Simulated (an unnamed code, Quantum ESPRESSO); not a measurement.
# KCl (Pm-3m): third-order response, part 2 of 3

Which lines does KCl (Pm-3m) show in Raman and infrared spectra?

Quantum ESPRESSO 8.0 development, patched; DFT LDA, scalar-relativistic, plane waves, PseudoDojo norm-conserving pseudopotentials.

So far. Step 2 (A probe with smearing): A gap of 4.4 eV opens on this mesh, so the crystal is taken as an insulator; the start stands at -3.2 GPa. Step 4 (Ground state): The cell stands at -0.0060 GPa, close enough for phonons. The relaxed cell has a = 3.635 Å (conventional setting).

**5. Zone-centre response**

At q = 0 one unit cell holds all displacements; symmetry groups them into irreducible representations that are solved one by one. The response to a field gives ε∞ and the Born charges, which polar modes need. Third-order response adds the Raman tensors.

Input file ph.in:

```
phonons
&inputph
   prefix = 'x'
   outdir = './tmp'
   fildyn = 'g.dyn'
   tr2_ph = 1.0d-18
   epsil = .true.
   lraman = .true.
   elop = .true.
/
0.000000000000 0.000000000000 0.000000000000
```

Command:

```bash
> OMP_NUM_THREADS=1 mpirun -n 2 ph.x -nk 2 -in ph.in > ph.out
```

Output:

```text
[banners, grids, parts of the stress and lines that vanish by symmetry left out]
[banner, memory and clock lines left out]
Program PHONON v.8.0dev

     Dynamical matrices for q-points given in input
     (   1q-points):
       N         xq(1)         xq(2)         xq(3)
       1   0.000000000   0.000000000   0.000000000

     ./tmp/x.save/

     IMPORTANT: XC functional enforced from input :
     Exchange-correlation= PW
                           (   1   4   0   0   0   0   0)
     Any further DFT definition will be discarded
     Please, verify this is what you really want

     G-vector sticks info

     Reading collected, re-writing distributed wavefunctions in ./tmp/

     Number and degeneracy of irreps per q-point
       N         xq(1)         xq(2)         xq(3)   N irreps
       1   0.000000000   0.000000000   0.000000000       2
        3   3

     Calculation of q =    0.0000000   0.0000000   0.0000000

     phonons

     bravais-lattice index     =            0
     lattice parameter (alat)  =       6.8699  a.u.
     unit-cell volume          =     324.2356 (a.u.)^3
     number of atoms/cell      =            2
     number of atomic types    =            2
     kinetic-energy cut-off    =      72.0000  Ry
     charge density cut-off    =     288.0000  Ry
     convergence threshold     =      1.0E-18
     beta                      =       0.7000
     number of iterations used =            4
     Exchange-correlation= PW
                           (   1   4   0   0   0   0   0)

     celldm(1)=    6.86995  celldm(2)=    0.00000  celldm(3)=    0.00000
     celldm(4)=    0.00000  celldm(5)=    0.00000  celldm(6)=    0.00000

     crystal axes: (cart. coord. in units of alat)
               a(1) = (  1.0000  0.0000  0.0000 )
               a(2) = (  0.0000  1.0000  0.0000 )
               a(3) = (  0.0000  0.0000  1.0000 )

     reciprocal axes: (cart. coord. in units 2 pi/alat)
               b(1) = (  1.0000  0.0000  0.0000 )
               b(2) = (  0.0000  1.0000  0.0000 )
               b(3) = (  0.0000  0.0000  1.0000 )

     Atoms inside the unit cell:

     Cartesian axes

     site n.  atom      mass           positions (alat units)
        1  K      39.0983   tau(    1) = (    0.00000    0.00000    0.00000  )
        2  Cl     35.4500   tau(    2) = (    0.50000    0.50000    0.50000  )

     Computing dynamical matrix for
                    q = (   0.0000000   0.0000000   0.0000000 )

     49 Sym.Ops. (with q -> -q+G )

     G cutoff =  344.3022  (  26865 G-vectors)     FFT grid: ( 40, 40, 40)
     number of k points=    20
                       cart. coord. in units 2pi/alat
        k(    1) = (   0.0000000   0.0000000   0.0000000), wk =   0.0092593
        k(    2) = (   0.0000000   0.0000000   0.1666667), wk =   0.0555556
        k(    3) = (   0.0000000   0.0000000   0.3333333), wk =   0.0555556
        [... further k-points left out ...]

     PseudoPot. # 1 for K  read from file:
     ./pseudo/K.upf
     Pseudo is Norm-conserving + core correction, Zval =  9.0

     PseudoPot. # 2 for Cl read from file:
     ./pseudo/Cl.upf
     Pseudo is Norm-conserving + core correction, Zval =  7.0

     Mode symmetry, O_h (m-3m)  point group:

     Electric field:
     Dielectric constant
     Born effective charges as d Force / d E
     Raman tensor
     Electro-optic tensor

     Atomic displacements:
     There are    2 irreducible representations

     Representation     1      3 modes -  To be done

     Representation     2      3 modes -  To be done

     Alpha used in Ewald sum =   2.8000

     Electric Fields Calculation

     The passes end when |ddv_scf|^2 is under  8.7E-20 (on this mesh; tr2_ph alone asks  1.0E-18)

      iter #   1   av.it.:   6.5
      thresh= 1.000E-02 alpha_mix =  0.700 |ddv_scf|^2 =  1.350E-07

      [... iterations left out ...]
      iter #   8   av.it.:  11.2
      thresh= 8.885E-10 alpha_mix =  0.700 |ddv_scf|^2 =  3.246E-20

     End of electric fields calculation

          Dielectric constant in cartesian axis

          (       2.832954848       0.000000000       0.000000000 )
          (       0.000000000       2.832954848       0.000000000 )
          (       0.000000000       0.000000000       2.832954848 )

          Effective charges (d Force / dE) in cartesian axis without acoustic sum rule applied (asr)

           atom    1  K     Mean Z*:        1.18528
      Ex  (        1.18528        0.00000        0.00000 )
      Ey  (        0.00000        1.18528        0.00000 )
      Ez  (        0.00000        0.00000        1.18528 )
           atom    2  Cl    Mean Z*:       -1.18783
      Ex  (       -1.18783        0.00000        0.00000 )
      Ey  (        0.00000       -1.18783        0.00000 )
      Ez  (        0.00000        0.00000       -1.18783 )

          Effective charges Sum: Mean:       -0.00255
             -0.00255        0.00000        0.00000
              0.00000       -0.00255        0.00000
              0.00000        0.00000       -0.00255

          Effective charges (d Force / dE) in cartesian axis with asr applied:
           atom    1  K     Mean Z*:        1.18656
      E*x (        1.18656        0.00000        0.00000 )
      E*y (        0.00000        1.18656        0.00000 )
      E*z (        0.00000        0.00000        1.18656 )
           atom    2  Cl    Mean Z*:       -1.18656
      E*x (       -1.18656        0.00000        0.00000 )
      E*y (        0.00000       -1.18656        0.00000 )
      E*z (        0.00000        0.00000       -1.18656 )

     Calling punch_plot_e
     Writing on file  drho

     Computing Pc [DH,Drho] |psi>

     Derivative coefficient:  0.001000    Threshold: 1.00E-12
     Message from routine dhdrhopsi:
     some bands at k + dk did not converge to eth_ns: the Raman tensors may be inaccurate, compare with a run at another eth_ns or dek
     Non-scf  u_k: avg # of iterations = 21.4
     Non-scf Du_k: avg # of iterations = 28.1

          Dielectric constant from finite-differences

          (       2.832942168       0.000000000       0.000000000 )
          (       0.000000000       2.832942168       0.000000000 )
          (       0.000000000       0.000000000       2.832942168 )

              Electro-optic tensor is defined as
            the derivative of the dielectric tensor
              with respect to one electric field
                 units are Rydberg a.u.

            to obtain the static chi^2 multiply by 1/2

            to convert to pm/Volt multiply per 2.7502

          Electro-optic tensor in cartesian axis:

          (       0.000000000       0.000000000       0.000000000 )
          (       0.000000000       0.000000000       0.000000000 )
          (       0.000000000       0.000000000       0.000000000 )

          (       0.000000000       0.000000000       0.000000000 )
          (       0.000000000       0.000000000       0.000000000 )
          (      -0.000000000       0.000000000       0.000000000 )

          (       0.000000000       0.000000000       0.000000000 )
          (       0.000000000       0.000000000       0.000000000 )
          (       0.000000000       0.000000000       0.000000000 )

          Electro-optic tensor: contribution #   1

          (       0.000000000       0.000000000       0.000000000 )
          (       0.000000000       0.000000000       0.000000000 )
          (       0.000000000       0.000000000       0.000000000 )

          (       0.000000000       0.000000000       0.000000000 )
          (       0.000000000       0.000000000       0.000000000 )
          (       0.000000000       0.000000000       0.000000000 )

          (       0.000000000       0.000000000       0.000000000 )
          (       0.000000000       0.000000000       0.000000000 )
          (       0.000000000       0.000000000       0.000000000 )

          Electro-optic tensor: contribution #   2

          (       0.000000000       0.000000000       0.000000000 )
          (       0.000000000       0.000000000       0.000000000 )
          (       0.000000000       0.000000000       0.000000000 )

          (       0.000000000       0.000000000      -0.000000000 )
          (       0.000000000       0.000000000       0.000000000 )
          (      -0.000000000       0.000000000       0.000000000 )

          (       0.000000000       0.000000000       0.000000000 )
          (       0.000000000       0.000000000       0.000000000 )
          (       0.000000000       0.000000000       0.000000000 )

     Computing Second order response

      iter #   1   av.it.:   7.3
      thresh= 1.000E-02 alpha_mix =  0.700 |ddv_scf|^2 =  2.230E-07

      [... iterations left out ...]
      iter #   9   av.it.:  10.8
      thresh= 1.106E-10 alpha_mix =  0.700 |ddv_scf|^2 =  1.141E-20

          Raman tensor (au^-1) in cartesian axis

           atom      1
          (       0.000000000       0.000000000       0.000000000 )
          (       0.000000000       0.000000000       0.000000000 )
          (       0.000000000       0.000000000       0.000000000 )

          (       0.000000000       0.000000000       0.000000000 )
          (       0.000000000       0.000000000       0.000000000 )
          (       0.000000000       0.000000000       0.000000000 )

          (       0.000000000       0.000000000       0.000000000 )
          (       0.000000000       0.000000000       0.000000000 )
          (       0.000000000       0.000000000       0.000000000 )

           atom      2
          (       0.000000000       0.000000000       0.000000000 )
          (       0.000000000       0.000000000       0.000000000 )
          (       0.000000000       0.000000000       0.000000000 )

          (       0.000000000       0.000000000       0.000000000 )
          (       0.000000000       0.000000000       0.000000000 )
          (       0.000000000       0.000000000       0.000000000 )

          (       0.000000000       0.000000000       0.000000000 )
          (       0.000000000       0.000000000       0.000000000 )
          (       0.000000000       0.000000000       0.000000000 )

     Raman tensor (A^2)

     atom #    1    pol.  1
      0.000000000000E+00      0.000000000000E+00      0.000000000000E+00
      0.000000000000E+00      0.000000000000E+00      0.000000000000E+00
      0.000000000000E+00      0.000000000000E+00      0.000000000000E+00
     atom #    1    pol.  2
      0.000000000000E+00      0.000000000000E+00      0.127500569006E-21
      0.000000000000E+00      0.000000000000E+00      0.000000000000E+00
[...]
atom #    1    pol.  3
[...]
atom #    2    pol.  1
[...]
atom #    2    pol.  2
[...]
atom #    2    pol.  3
[...]
0.000000000000E+00      0.000000000000E+00      0.000000000000E+00

     Representation #   1 modes #   1   2   3

     Self-consistent Calculation

     The passes end when |ddv_scf|^2 is under  8.7E-20 (on this mesh; tr2_ph alone asks  1.0E-18)

      iter #   1   av.it.:   6.0
      thresh= 1.000E-02 alpha_mix =  0.700 |ddv_scf|^2 =  3.870E-07

      [... iterations left out ...]
      iter #   8   av.it.:  11.2
      thresh= 1.023E-09 alpha_mix =  0.700 |ddv_scf|^2 =  8.671E-20

     End of self-consistent calculation

     Convergence has been achieved

     Representation #   2 modes #   4   5   6

     Self-consistent Calculation

     The passes end when |ddv_scf|^2 is under  8.7E-20 (on this mesh; tr2_ph alone asks  1.0E-18)

      iter #   1   av.it.:   6.8
      thresh= 1.000E-02 alpha_mix =  0.700 |ddv_scf|^2 =  8.829E-07

      [... iterations left out ...]
      iter #   8   av.it.:  11.2
      thresh= 9.557E-10 alpha_mix =  0.700 |ddv_scf|^2 =  2.682E-20

     End of self-consistent calculation

     Convergence has been achieved

     Number of q in the star =    1
     List of q in the star:
          1   0.000000000   0.000000000   0.000000000

          Dielectric constant in cartesian axis

          (       2.832954848       0.000000000       0.000000000 )
          (       0.000000000       2.832954848       0.000000000 )
          (       0.000000000       0.000000000       2.832954848 )

          Effective charges (d Force / dE) in cartesian axis without acoustic sum rule applied (asr)

           atom    1  K     Mean Z*:        1.18528
      Ex  (        1.18528        0.00000        0.00000 )
      Ey  (        0.00000        1.18528        0.00000 )
      Ez  (        0.00000        0.00000        1.18528 )
           atom    2  Cl    Mean Z*:       -1.18783
      Ex  (       -1.18783        0.00000        0.00000 )
      Ey  (        0.00000       -1.18783        0.00000 )
      Ez  (        0.00000        0.00000       -1.18783 )

          Effective charges Sum: Mean:       -0.00255
             -0.00255        0.00000        0.00000
              0.00000       -0.00255        0.00000
              0.00000        0.00000       -0.00255

          Effective charges (d Force / dE) in cartesian axis with asr applied:
           atom    1  K     Mean Z*:        1.18656
      E*x (        1.18656        0.00000        0.00000 )
      E*y (        0.00000        1.18656        0.00000 )
      E*z (        0.00000        0.00000        1.18656 )
           atom    2  Cl    Mean Z*:       -1.18656
      E*x (       -1.18656        0.00000        0.00000 )
      E*y (        0.00000       -1.18656        0.00000 )
      E*z (        0.00000        0.00000       -1.18656 )

     Diagonalizing the dynamical matrix

     q = (    0.000000000   0.000000000   0.000000000 )

 **************************************************************************
     freq (    1) =      -0.031090 [THz] =      -1.037040 [cm-1]
     freq (    2) =      -0.031090 [THz] =      -1.037040 [cm-1]
     freq (    3) =      -0.031090 [THz] =      -1.037040 [cm-1]
     freq (    4) =       4.084711 [THz] =     136.251284 [cm-1]
     freq (    5) =       4.084711 [THz] =     136.251284 [cm-1]
     freq (    6) =       4.084711 [THz] =     136.251284 [cm-1]
 **************************************************************************

     Mode symmetry, O_h (m-3m)  point group:

     freq (   1-   3) =         -1.0  [cm-1]   --> T_1u G_15  G_4- I
     freq (   4-   6) =        136.3  [cm-1]   --> T_1u G_15  G_4- I
```

Numbers from this step:

- miss of the charge sum rule: 0.002550 e
- largest acoustic frequency at the zone centre before the sum rule: -1.04 cm⁻¹
- highest optical zone-centre mode (no LO-TO term): 136.2 cm⁻¹
- lowest optical zone-centre mode: 136.2 cm⁻¹
- mean high-frequency dielectric constant: 2.833
- largest Born charge in size (third of the trace): 1.188 e

Born charge (rows field, columns displacement), before the sum rule (e), principal values of the symmetric part by kind of site:

```csv
atom,atoms with these values,low,middle,high,mean
K1,1,1.19,1.19,1.19,1.19
Cl2,1,-1.19,-1.19,-1.19,-1.19
```

In full for K1:

```
1.19 0.00 0.00
0.00 1.19 0.00
0.00 0.00 1.19
```

High-frequency dielectric tensor:

```
2.83 0.00 0.00
0.00 2.83 0.00
0.00 0.00 2.83
```

The acoustic modes at Γ come out as far as 1.0 cm⁻¹ from zero, where they should vanish, a small numerical error; the Born charges miss their sum rule by 0.0026 e, which is good.

**6. Zone-centre analysis**

A rigid shift of the crystal must cost nothing, but grids and finite bases break this; the acoustic sum rule is imposed before the matrix is diagonalised again. With Born charges the intensities follow, and the static dielectric tensor.

Input file dynmat.in:

```
&input
   fildyn = 'g.dyn'
   asr = 'simple'
   fileig = 'dynmat.eig'
   lperm = .true.
/
```

Command:

```bash
> dynmat.x -in dynmat.in > dynmat.out
```

Output:

```text
[banner, memory and clock lines left out]
Program DYNMAT v.8.0dev

     Reading Dynamical Matrix from file g.dyn
     ...Force constants read
     ...epsilon and Z* read
     ...Raman cross sections read
     A direction for q was not specified:TO-LO splitting will be absent

     Polarizability (A^3 units)
     multiply by 0.620738 for Clausius-Mossotti correction (not under assume_isolated = 'mt')
         7.008191    0.000000    0.000000
         0.000000    7.008191    0.000000
         0.000000    0.000000    7.008191

     IR activities are in (D/A)^2/amu units

# mode   [cm-1]    [THz]      IR
    1     -0.00   -0.0000    0.0000
    2     -0.00   -0.0000    0.0000
    3      0.00    0.0000    0.0000
    4    136.26    4.0848    1.7471
    5    136.26    4.0848    1.7471
    6    136.26    4.0848    1.7471

Electronic dielectric permittivity tensor (relative, adimensional)
         2.832955    0.000000    0.000000
         0.000000    2.832955    0.000000
         0.000000    0.000000    2.832955

 ... with zone-center polar mode contributions
         7.010171   -0.000000    0.000000
        -0.000000    7.010171   -0.000000
         0.000000   -0.000000    7.010171
```

Numbers from this step:

- highest optical zone-centre mode (no LO-TO term): 136.3 cm⁻¹
- lowest optical zone-centre mode: 136.3 cm⁻¹
- mean static dielectric constant: 7.010

Unit eigenvectors of the mass-weighted matrix after the sum rule; no LO-TO term. The modes at Γ (shares of kinetic energy by element, %):

```csv
mode,frequency (cm⁻¹),symmetry,K %,Cl %
1,0.0,acoustic,52,48
2,0.0,acoustic,52,48
3,0.0,acoustic,52,48
4,136.3,T1u,48,52
5,136.3,T1u,48,52
6,136.3,T1u,48,52
```

Displacements in mode 5 (136.3 cm⁻¹), the largest set to 1:
```
K1   0.00  0.00 -0.91
Cl2  0.00  0.00  1.00
```

Degenerate modes summed, no LO-TO term. Infrared lines, with heights relative to the strongest:

```csv
position (cm⁻¹),lines merged,label,"IR intensity, relative"
136,3,T1u,100
```

Static dielectric tensor (ions relaxed, fixed cell):

```
7.01 0.00 0.00
0.00 7.01 0.00
0.00 0.00 7.01
```

The rule moves no optical mode by more than 0.1 cm⁻¹.

**7. Sum rules set otherwise (asr no)**

Without the rule the raw error of the acoustic modes shows.

Input file dynmat.in:

```
&input
   fildyn = 'g.dyn'
   asr = 'no'
   fileig = 'dynmat.eig'
   lperm = .true.
/
```

Command:

```bash
> dynmat.x -in dynmat.in > dynmat.out
```

Output:

```text
[banner, memory and clock lines left out]
Program DYNMAT v.8.0dev

     Reading Dynamical Matrix from file g.dyn
     ...Force constants read
     ...epsilon and Z* read
     ...Raman cross sections read
     A direction for q was not specified:TO-LO splitting will be absent

     Polarizability (A^3 units)
     multiply by 0.620738 for Clausius-Mossotti correction (not under assume_isolated = 'mt')
         7.008191    0.000000    0.000000
         0.000000    7.008191    0.000000
         0.000000    0.000000    7.008191

     IR activities are in (D/A)^2/amu units

# mode   [cm-1]    [THz]      IR
    1     -1.04   -0.0311    0.0000
    2     -1.04   -0.0311    0.0000
    3     -1.04   -0.0311    0.0000
    4    136.25    4.0847    1.7472
    5    136.25    4.0847    1.7472
    6    136.25    4.0847    1.7472

Electronic dielectric permittivity tensor (relative, adimensional)
         2.832955    0.000000    0.000000
         0.000000    2.832955    0.000000
         0.000000    0.000000    2.832955

 ... with zone-center polar mode contributions
         7.010891    0.000000    0.000000
         0.000000    7.010891    0.000000
         0.000000    0.000000    7.010891
```

This step gave:

```yaml
highest_optical_zone_centre_mode_no_lo_to_term: 136.2 cm⁻¹
lowest_optical_zone_centre_mode: 136.2 cm⁻¹
mean_static_dielectric_constant: 7.011
```

Zone-centre frequencies as printed; negative means imaginary. Modes:

```csv
mode,frequency (cm⁻¹)
1,-1.04
2,-1.04
3,-1.04
4,136.2
5,136.2
6,136.2
```

Against the first rule no mode moves by more than 1.1 cm⁻¹.

[end of part 2 of 3]

[Host names and launcher messages were left out of these logs when they were recorded.]

[Logs are printed without paths, hosts, clocks, repeated set-up lines and the standing remarks that a program may print on its own settings, such as how far it seeks lower states.]

[Hosts, paths, dates, database ids (printed as entryN), source tags and the programs' standing remarks are cut or masked in the printed files.]
